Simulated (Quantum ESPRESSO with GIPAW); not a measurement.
# From a shielding tensor to span, skew and asymmetry: 1H in C2H8BrN

A GIPAW calculation (PBEsol, plane-wave PAW, Quantum ESPRESSO with GIPAW in a patched development version; no macroscopic shape term) gives this shielding tensor, in ppm and Cartesian axes, for one H site of C2H8BrN (atom 9; bound to N; site symmetry 1):

```
     11.985        9.865       -1.992
      8.910       26.691       -0.169
     -2.256       -0.626        6.966
```

The cell is the P2_1/m form of a database entry, atoms relaxed, static and at 0 K.

To turn shieldings into shifts, lines fitted to measured solids are used. 1H: δ = (29.71 − σ) / 1.204, zero at TMS, fitted to 11 measured values, from Ca(BH4)2, Ca(OH)2, CsH2PO4, LiBH4, LiH, MgH2, NaH, NaOH and NH4H2PO4, with a scatter of 0.61 ppm r.m.s., with σ taken with the shape term of a sphere (7.0 ppm here). Kinds of site that fitted badly were split off after the misses were seen, so the scatter is that of the points kept.

**Task.** Find the isotropic shielding, the principal values, span and skew, and the reduced anisotropy and asymmetry, and turn them into shifts.

1. The isotropic value is a third of the trace: (11.985 + 26.691 + 6.966) / 3 = 15.21 ppm.

2. Line positions depend to first order on the symmetric part alone, (σ + σᵀ)/2. The antisymmetric part, at most 0.48 ppm here, drops out. Less the isotropic value, the symmetric part is

```
     -3.229        9.388       -2.124
      9.388       11.477       -0.398
     -2.124       -0.398       -8.248
```

3. For this traceless matrix D, let p = tr(D²)/6 = 65.96 and q = det(D)/2 = 498.6. With φ = arccos(q / p^(3/2)) / 3 = 7.16°, the eigenvalues are 2√p cos(φ + 120°·m): 16.12, -6.31 and -9.81. So σ11 = 5.40, σ22 = 8.91 and σ33 = 31.33 ppm.

4. Span Ω = σ33 − σ11 = 25.93 ppm. Skew κ = 3(σ_iso − σ22)/Ω = 0.73.

5. In the Haeberlen order, zz is the value farthest from σ_iso (31.33), yy the nearest (8.91). The reduced anisotropy is σ_zz − σ_iso = 16.12 ppm and η = (σ_yy − σ_xx)/(σ_zz − σ_iso) = 0.22.

6. On the shift scale δ = (29.71 − σ − 6.98) / 1.204: δ_iso = 6.25 ppm, δ11 = 14.39, δ22 = 11.48, δ33 = -7.14 ppm. From the shielding alone, a static powder pattern of a rigid site has its edges at δ11 and δ33 and its peak at δ22; dipolar couplings among these abundant spins would blur it. The line's scatter, 0.61 ppm, is the least error to expect on δ_iso. The slope was fitted to isotropic values, so its use on principal values is an assumption. The sphere's term is a rough estimate taken as isotropic; its anisotropy can move the principal values by a few ppm, most in hexagonal and trigonal cells, where this build's susceptibility is unreliable.

Measured cost of this study's runs, whether or not they are used above (PBEsol, H8C2BrN, 24 atoms, k-mesh 4×3×2, cutoff 65 Ry), all on 4 MPI ranks of Intel Xeon Platinum 8259CL at 2.50GHz (Skylake/Cascade Lake), shared host:

| program | run | wall time |
| --- | --- | --- |
| Quantum ESPRESSO's pw.x | SCF | 90 s |
| Quantum ESPRESSO's gipaw.x | NMR shieldings | 17 min |

Each time is that of one step. Some steps read the files of earlier runs, which need not all be listed here.

[Banner, clock, file and message-heading lines were taken out of the pw.x and gipaw.x logs.]

[Logs are printed without paths, hosts, clocks, repeated set-up lines and the standing remarks that a program may print on its own settings, such as how far it seeks lower states.]

[Hosts, paths, dates, database ids (printed as entryN), source tags and the programs' standing remarks are cut or masked in the printed files.]

[This study's Quantum ESPRESSO runs used a patched development version (8.0dev).]
